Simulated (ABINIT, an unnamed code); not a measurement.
# Calcium (Fm-3m): electron-phonon coupling, part 2 of 6

How strong is the electron-phonon coupling in Calcium (Fm-3m)?

ABINIT 10.8.3; DFT PBE, scalar-relativistic, plane waves, PseudoDojo norm-conserving pseudopotentials.

So far. Step 3 (Relaxation): The volume changes by -3.2 % in this run and stands -3.2 % from the first cell. Step 4 (Ground state): The cell stands at -0.37 GPa: the relaxation ran with a smoothed and higher cutoff, and the difference is a stress of the finite basis. The relaxed cell has a = 5.528 Å (conventional setting).

### 5. Zone-centre response

At q = 0 one unit cell holds all displacements. The response is solved for single atoms along the cell's directions, and symmetry skips those that follow from others. The crystal is treated as a metal, which screens a static field, so no field response is asked.

Contents of dfpt_gamma.abi:

```

# common to the responses
getwfk_filepath "gso_WFK"
kptopt 2
nqpt 1
qpt 0.0 0.0 0.0
asr 0
chneut 0

# displacements
rfphon 1
rfatpol 1 1
rfdir 1 1 1
tolvrs 1.0d-10
prtwf 0
prtpot 1

# basis, mesh and filling
ecut 28.0
ngkpt 8 8 8
nshiftk 1
shiftk 0.0 0.0 0.0
istwfk *1
occopt 7
tsmear 0.01
nband 11
nstep 100
diemac 1000000.0
prtebands 0
prtgsr 0

# cell and atoms
acell 3*1.0 Angstrom
rprim 
    0.0 2.76386458 2.76386458
    2.76386458 0.0 2.76386458
    2.76386458 2.76386458 0.0
ntypat 1
znucl 20
natom 1
typat 1
xred 
    0.0 0.0 0.0
pp_dirpath "./pseudo"
pseudos "Ca.upf"
```

Launch:

```
OMP_NUM_THREADS=1 mpirun -n 4 abinit dfpt_gamma.abi > dfpt_gamma.log
```

Numbers of over 12 decimals in the logs are rounded to 6 here.

dfpt_gamma.abo, the main output file:

```text
[banners, grids, parts of the stress and lines that vanish by symmetry left out]
- input  file    -> dfpt_gamma.abi
- output file    -> dfpt_gamma.abo
- root for input  files -> dfpt_gammai
- root for output files -> dfpt_gammao

 Symmetries : space group Fm -3 m (#225); Bravais cF (face-center cubic)
================================================================================
 Values of the parameters that define the memory need of the present run (RF).
     intxc =       0      iscf =       7    lmnmax =       6     lnmax =       6
     mgfft =      36  mpssoang =       3    mqgrid =    3001     natom =       1
  nloc_mem =       1    nspden =       1   nspinor =       1    nsppol =       1
      nsym =      48    n1xccc =    2501    ntypat =       1    occopt =       7
   xclevel =       2
-    mband =          11        mffmem =           1         mkmem =          65
-   mkqmem =          65        mk1mem =          65           mpw =        2044
      nfft =       46656          nkpt =         260
- my_mband =          11
================================================================================
================================================================================

--------------------------------------------------------------------------------
------------- Echo of variables that govern the present computation ------------
--------------------------------------------------------------------------------
-
- outvars: echo of selected default values
-   iomode0 =  0 , fftalg0 =312 , wfoptalg0 =  0
-
- outvars: echo of global parameters not present in the input file
-  max_nthreads =    1
-
 -outvars: echo values of preprocessed input variables --------
            acell      1.8897261259E+00  1.8897261259E+00  1.8897261259E+00 Bohr
              amu      4.00780000E+01
              asr           0
           chneut           0
             ecut      2.80000000E+01 Hartree
-          fftalg         312
           istwfk        1    0    0    0    1    0    0    0    0    0
                         0    0    0    0    0    0    0    0    0    0
                         0    0    0    0    0    0    0    0    0    1
                         0    0    0    1    0    0    0    0    0    0
                         0    0    0    0    0    0    0    0    0    0
                       outvar_i_n : Printing only first  50 k-points.
              ixc     -101130
              kpt      0.00000000E+00  0.00000000E+00  0.00000000E+00
                       1.25000000E-01  0.00000000E+00  0.00000000E+00
                       2.50000000E-01  0.00000000E+00  0.00000000E+00
                       3.75000000E-01  0.00000000E+00  0.00000000E+00
                       [...]
                       outvar_i_n : Printing only first  50 k-points.
           kptopt           2
         kptrlatt        8    0    0      0    8    0      0    0    8
          kptrlen      5.90909011E+01
P           mkmem          65
P          mkqmem          65
P          mk1mem          65
            natom           1
            nband          11
           nbdbuf           2
            ngfft          36      36      36
             nkpt         260
             nqpt           1
            nstep         100
             nsym          48
           ntypat           1
              occ      2.000000  2.000000  2.000000  2.000000  2.000000  0.000000
                       0.000000  0.000000  0.000000  0.000000  0.000000
                       2.000000  2.000000  2.000000  2.000000  2.000000  0.000000
                       0.000000  0.000000  0.000000  0.000000  0.000000
                       [...]
                       prtocc : prtvol=0, do not print more k-points.
           occopt           7
        optdriver           1
        prtebands           0
           prtgsr           0
           prtpot           1
            prtwf           0
           rfphon           1
            rprim      0.0000000000E+00  2.7638645800E+00  2.7638645800E+00
                       2.7638645800E+00  0.0000000000E+00  2.7638645800E+00
                       2.7638645800E+00  2.7638645800E+00  0.0000000000E+00
          spgroup         225
           symrel      1  0  0   0  1  0   0  0  1      -1  0  0   0 -1  0   0  0 -1
                       0 -1  1   0 -1  0   1 -1  0       0  1 -1   0  1  0  -1  1  0
                      -1  0  0  -1  0  1  -1  1  0       1  0  0   1  0 -1   1 -1  0
                       0  1 -1   1  0 -1   0  0 -1       0 -1  1  -1  0  1   0  0  1
                       [...]
           tolvrs      1.00000000E-10
            typat      1
              wtk        0.00195    0.00391    0.00391    0.00391    0.00195    0.00391
                         0.00391    0.00391    0.00391    0.00391    0.00391    0.00391
                         0.00391    0.00391    0.00391    0.00391    0.00391    0.00391
                         0.00391    0.00391    0.00391    0.00391    0.00391    0.00391
                       [...]
                       outvars : Printing only first  50 k-points.
            znucl       20.00000

================================================================================

 chkinp: Checking input parameters for consistency.

================================================================================
== DATASET  1 ==================================================================
-   mpi_nproc: 4, omp_nthreads: 1 (-1 if OMP is not activated)

--- !DatasetInfo
iteration_state: {dtset: 1, }
dimensions: {natom: 1, nkpt: 260, mband: 11, nsppol: 1, nspinor: 1, nspden: 1, mpw: 2044, }
cutoff_energies: {ecut:  28.0, pawecutdg:  -1.0, }
electrons: {nelect:   1.00000000E+01, charge:   0.00000000E+00, occopt:   7.00000000E+00, tsmear:   1.00000000E-02, }
meta: {optdriver: 1, rfphon: 1, }
...

 mkfilename: getwfk from: gso_WFK

 Real(R)+Recip(G) space primitive vectors, cartesian coordinates (Bohr,Bohr^-1):
 R(1)=  0.0000000  5.2229471  5.2229471  G(1)= -0.0957314  0.0957314  0.0957314
 R(2)=  5.2229471  0.0000000  5.2229471  G(2)=  0.0957314 -0.0957314  0.0957314
 R(3)=  5.2229471  5.2229471  0.0000000  G(3)=  0.0957314  0.0957314 -0.0957314
 Unit cell volume ucvol=  2.8495539E+02 bohr^3
 Angles (23,13,12)=  6.00000000E+01  6.00000000E+01  6.00000000E+01 degrees
 setup1 : take into account q-point for computing boxcut.

 getcut: wavevector=  0.0000  0.0000  0.0000  ngfft=  36  36  36
         ecut(hartree)=     28.000   => boxcut(ratio)=   2.04610

--- Pseudopotential description ------------------------------------------------
- pspini: atom type   1  psp file is ./pseudo/Ca.upf

   1.23347192E+02                                ecore*ucvol(ha*bohr**3)
--------------------------------------------------------------------------------

 ==>  initialize data related to q vector <==

 The list of irreducible perturbations for this q vector is:
    1)    idir= 1    ipert=   1

================================================================================

 The perturbation idir=   2  ipert=   1 is
 symmetric of a previously calculated perturbation.
 So, its SCF calculation is not needed.

 The perturbation idir=   3  ipert=   1 is
 symmetric of a previously calculated perturbation.
 So, its SCF calculation is not needed.

--------------------------------------------------------------------------------
 Perturbation wavevector (in red.coord.)   0.000000  0.000000  0.000000
 Perturbation : displacement of atom   1   along direction   1
 Found     4 symmetries that leave the perturbation invariant.
 symkpt : the number of k-points, thanks to the symmetries,
 is reduced to    95 .

--------------------------------------------------------------------------------

--------------------------------------------------------------------------------

 dfpt_looppert : total number of electrons, from k and k+q
  fully or partially occupied states are    1.000000E+01 and    1.000000E+01.
 Initialisation of the first-order wave-functions :
  ireadwf=   0

--- !BeginCycle
iteration_state: {dtset: 1, }
solver: {iscf: 7, nstep: 100, nline: 4, wfoptalg: 0, }
tolerances: {tolvrs: 1.00E-10, }
...

     iter   2DEtotal(Ha)        deltaE(Ha) residm    vres2
-ETOT  1  0.938438     -2.414E+03 6.224E+00 1.578E+02
 ETOT  2  5.86671036293751E-03 -9.326E-01 2.456E-01 1.073E+01
 ETOT  3  3.60692292437648E-03 -2.260E-03 2.284E-02 9.120E-01
 ETOT  4  2.92728382450491E-03 -6.796E-04 3.852E-03 1.937E-01
 ETOT  5  2.84130193435317E-03 -8.598E-05 1.403E-03 3.996E-03
 ETOT  6  2.84059554982719E-03 -7.064E-07 2.808E-04 4.941E-05
 ETOT  7  2.84057556049788E-03 -1.999E-08 1.097E-04 9.259E-07
 ETOT  8  2.84057525990988E-03 -3.006E-10 2.139E-05 2.518E-08
 ETOT  9  2.84057525445292E-03 -5.457E-12 1.282E-05 1.039E-10
 ETOT 10  2.84057525763615E-03  3.183E-12 2.682E-06 6.067E-12

 At SCF step   10       vres2   =  6.07E-12 < tolvrs=  1.00E-10 =>converged.
================================================================================

 ----iterations are completed or convergence reached----

 Mean square residual over all n,k,spin=   79.679E-10; max=  26.825E-07

 Thirteen components of 2nd-order total energy (hartree) are
 1,2,3: 0th-order hamiltonian combined with 1st-order wavefunctions
     kin0=   1.50390090E+03 eigvalue=   2.55369852E+02  local=  -1.29172182E+03
 4,5,6: 1st-order hamiltonian combined with 1st and 0th-order wfs
 loc psp =  -2.67704050E+03  Hartree=   6.69080456E+02     xc=  -1.73480305E+02
 note that "loc psp" includes a xc core correction that could be resolved
 7,8,9: eventually, occupation + non-local contributions
    edocc=   3.77871847E+02     enl0=   1.07351931E+03   enl1=  -2.15203997E+03
 1-9 gives the relaxation energy (to be shifted if some occ is /=2.0)
   erelax=  -2.41454023E+03
 10,11,12 Non-relaxation  contributions : frozen-wavefunctions and Ewald
 fr.local=   1.38154056E+03 fr.nonlo=   1.07602967E+03  Ewald=   0.00000000E+00
 13,14 Frozen wf xc core corrections (1) and (2)
 frxc 1  =  -2.36644841E+02  frxc 2 =   1.93617682E+02
 Resulting in :
 2DEtotal=    0.2840575258E-02 Ha. Also 2DEtotal=    0.772959904963E-01 eV
    (2DErelax=   -2.4145402314E+03 Ha. 2DEnonrelax=    2.4145430719E+03 Ha)
    (  non-var. 2DEtotal :    2.8398102725E-03 Ha)

================================================================================

 ---- first-order wavefunction calculations are completed ----

 ==> Compute Derivative Database <==

  2nd-order matrix (non-cartesian coordinates, masses not included,
   asr not included )
     j1       j2             matrix element
  dir pert dir pert     real part     imaginary part

   1    1   1    1         0.0028394059         0.0000000000
   1    1   2    1         0.0014197029         0.0000000000
   1    1   3    1         0.0014197029         0.0000000000
   1    1   2    3         0.0000000000         0.0000000000
   1    1   3    3         0.0000000000         0.0000000000

   2    1   1    1         0.0014197029         0.0000000000
   2    1   2    1         0.0028394059         0.0000000000
   2    1   3    1         0.0014197029         0.0000000000
   2    1   1    3         0.0000000000         0.0000000000
   2    1   3    3         0.0000000000         0.0000000000

   3    1   1    1         0.0014197029         0.0000000000
   3    1   2    1         0.0014197029         0.0000000000
   3    1   3    1         0.0028394059         0.0000000000
   3    1   1    3         0.0000000000         0.0000000000
   3    1   2    3         0.0000000000         0.0000000000

   1    3   2    1         0.0000000000         0.0000000000
   1    3   3    1         0.0000000000         0.0000000000

   2    3   1    1         0.0000000000         0.0000000000
   2    3   3    1         0.0000000000         0.0000000000

   3    3   1    1         0.0000000000         0.0000000000
   3    3   2    1         0.0000000000         0.0000000000

  Dynamical matrix, in cartesian coordinates,
   if specified in the inputs, asr has been imposed
     j1       j2             matrix element
  dir pert dir pert     real part    imaginary part

   1    1   1    1         0.0000520435         0.0000000000
   1    1   2    1         0.0000000000         0.0000000000
   1    1   3    1         0.0000000000         0.0000000000

   2    1   1    1        -0.0000000000         0.0000000000
   2    1   2    1         0.0000520435         0.0000000000
   2    1   3    1         0.0000000000         0.0000000000

   3    1   1    1         0.0000000000         0.0000000000
   3    1   2    1         0.0000000000         0.0000000000
   3    1   3    1         0.0000520435         0.0000000000

  Phonon wavevector (reduced coordinates) :  0.00000  0.00000  0.00000
 Phonon energies in Hartree :
   2.669009E-05  2.669009E-05  2.669009E-05
 Phonon frequencies in cm-1    :
-  5.857798E+00  5.857798E+00  5.857798E+00

== END DATASET(S) ==============================================================
================================================================================

 -outvars: echo values of variables after computation
            acell      1.8897261259E+00  1.8897261259E+00  1.8897261259E+00 Bohr
           etotal      2.8405752576E-03
            fcart      0.0000000000E+00  0.0000000000E+00  0.0000000000E+00
           strten      0.0000000000E+00  0.0000000000E+00  0.0000000000E+00
================================================================================
```

With one atom there are acoustic modes alone, which should vanish; they come out at 5.86 cm⁻¹ in size, the error that the sum rule removes later.

### 6. Linear response on the mesh

Linear response treats each wavevector of the 4×4×4 mesh in the unit cell; the first-order potentials are kept for the electron-phonon matrix elements.

Contents of dfpt_q.abi:

```
ndtset 7

# wavevectors
qpt1 0.25 0.0 0.0
qpt2 0.5 0.0 0.0
qpt3 0.25 0.25 0.0
qpt4 0.5 0.25 0.0
qpt5 -0.25 0.25 0.0
qpt6 0.5 0.5 0.0
qpt7 -0.25 0.5 0.25

# displacements
getwfk_filepath "gso_WFK"
getwfq_filepath "gso_WFK"
kptopt 3
nqpt 1
rfphon 1
rfatpol 1 1
rfdir 1 1 1
tolvrs 1.0d-10
prtwf 0
prtpot 1

# basis, mesh and filling
ecut 28.0
ngkpt 8 8 8
nshiftk 1
shiftk 0.0 0.0 0.0
istwfk *1
occopt 7
tsmear 0.01
nband 11
nstep 100
diemac 1000000.0
prtebands 0
prtgsr 0

# cell and atoms
acell 3*1.0 Angstrom
rprim 
    0.0 2.76386458 2.76386458
    2.76386458 0.0 2.76386458
    2.76386458 2.76386458 0.0
ntypat 1
znucl 20
natom 1
typat 1
xred 
    0.0 0.0 0.0
pp_dirpath "./pseudo"
pseudos "Ca.upf"
```

Launch:

```
OMP_NUM_THREADS=1 mpirun -n 4 abinit dfpt_q.abi > dfpt_q.log
```

dfpt_q.abo, the main output file:

```text
[banners, grids, parts of the stress and lines that vanish by symmetry left out]
- input  file    -> dfpt_q.abi
- output file    -> dfpt_q.abo
- root for input  files -> dfpt_qi
[...]
DATASET    1 : space group Fm -3 m (#225); Bravais cF (face-center cubic)
[...]
nfft =       46656          nkpt =         512
[...]
DATASET    2 : space group Fm -3 m (#225); Bravais cF (face-center cubic)
[...]
nfft =       46656          nkpt =         512
[...]
DATASET    3 : space group Fm -3 m (#225); Bravais cF (face-center cubic)
[...]
nfft =       46656          nkpt =         512
[...]
DATASET    4 : space group Fm -3 m (#225); Bravais cF (face-center cubic)
[...]
nfft =       46656          nkpt =         512
[...]
DATASET    5 : space group Fm -3 m (#225); Bravais cF (face-center cubic)
[...]
nfft =       46656          nkpt =         512
[...]
DATASET    6 : space group Fm -3 m (#225); Bravais cF (face-center cubic)
[...]
nfft =       46656          nkpt =         512
[...]
DATASET    7 : space group Fm -3 m (#225); Bravais cF (face-center cubic)
[...]
nfft =       46656          nkpt =         512
[...]
== DATASET  1 ==================================================================
[...]
cutoff_energies: {ecut:  28.0, pawecutdg:  -1.0, }
[...]
Perturbation : displacement of atom   1   along direction   1
[...]
-ETOT  1   16.522508840211     -2.553E+03 7.873E+00 4.514E+05
 ETOT  2   4.567320     -1.196E+01 2.864E-01 1.116E+05
 ETOT  3  0.808398     -3.759E+00 9.612E-02 8.391E+01
 ETOT  4  0.805870     -2.528E-03 2.101E-02 4.730E+01
 ETOT  5  0.804016     -1.854E-03 1.288E-02 9.423E-02
[...]
At SCF step   12       vres2   =  4.01E-11 < tolvrs=  1.00E-10 =>converged.
[...]
Perturbation : displacement of atom   1   along direction   2
[...]
-ETOT  1   1.162998     -2.419E+03 6.435E+00 1.609E+02
[...]
At SCF step   11       vres2   =  2.23E-11 < tolvrs=  1.00E-10 =>converged.
[...]
Phonon wavevector (reduced coordinates) :  0.25000  0.00000  0.00000
 Phonon energies in Hartree :
[...]
Phonon frequencies in cm-1    :
-  5.309583E+01  5.309583E+01  1.147596E+02
[...]
== DATASET  2 ==================================================================
[...]
cutoff_energies: {ecut:  28.0, pawecutdg:  -1.0, }
[...]
- 20.00000  10.00000  171031                  znucl, zion, pspdat
[...]
Perturbation : displacement of atom   1   along direction   1
[...]
-ETOT  1   2.720605     -2.484E+03 7.051E+00 2.499E+03
[...]
At SCF step   11       vres2   =  2.73E-11 < tolvrs=  1.00E-10 =>converged.
[...]
Perturbation : displacement of atom   1   along direction   2
[...]
-ETOT  1   3.306074     -2.507E+03 7.096E+00 3.369E+03
[...]
ETOT 10   1.787760     -2.728E-12 4.051E-04 1.634E-10
 ETOT 11   1.787760     -9.550E-12 6.905E-05 5.350E-12
 At SCF step   11       vres2   =  5.35E-12 < tolvrs=  1.00E-10 =>converged.
[...]
Phonon wavevector (reduced coordinates) : -0.25000  0.50000  0.25000
 Phonon energies in Hartree :
[...]
Phonon frequencies in cm-1    :
-  1.076898E+02  1.469852E+02  1.469852E+02
[...]
fcart7     0.0000000000E+00  0.0000000000E+00  0.0000000000E+00
       
================================================================================
```

Read from the output:

```
lowest mode on the q mesh (acoustic ones at the zone centre apart) : 53.1 cm⁻¹
```

Frequencies (cm⁻¹) before the sum rule at the irreducible wavevectors but Γ, which is solved apart; negative means imaginary. Frequencies by wavevector:

| q (fractions) | star | mode 1 | mode 2 | mode 3 |
| --- | --- | --- | --- | --- |
| 0.25 0 0 | 8 | 53.1 | 53.1 | 114.8 |
| 0.5 0 0 | 4 | 76.45 | 76.45 | 152.6 |
| 0.25 0.25 0 | 6 | 90.06 | 90.06 | 110.5 |
| 0.5 0.25 0 | 24 | 105 | 115.7 | 151.6 |
| -0.25 0.25 0 | 12 | 74.21 | 121.6 | 135.6 |
| 0.5 0.5 0 | 3 | 127.7 | 127.7 | 164.6 |
| -0.25 0.5 0.25 | 6 | 107.7 | 147 | 147 |

(Part 2 of 6 ends here.)

[Host names and launcher messages were left out of these logs when they were recorded.]

[Logs are printed without paths, hosts, clocks, repeated set-up lines and the standing remarks that a program may print on its own settings, such as how far it seeks lower states.]

[Hosts, paths, dates, database ids (printed as entryN), source tags and the programs' standing remarks are cut or masked in the printed files.]
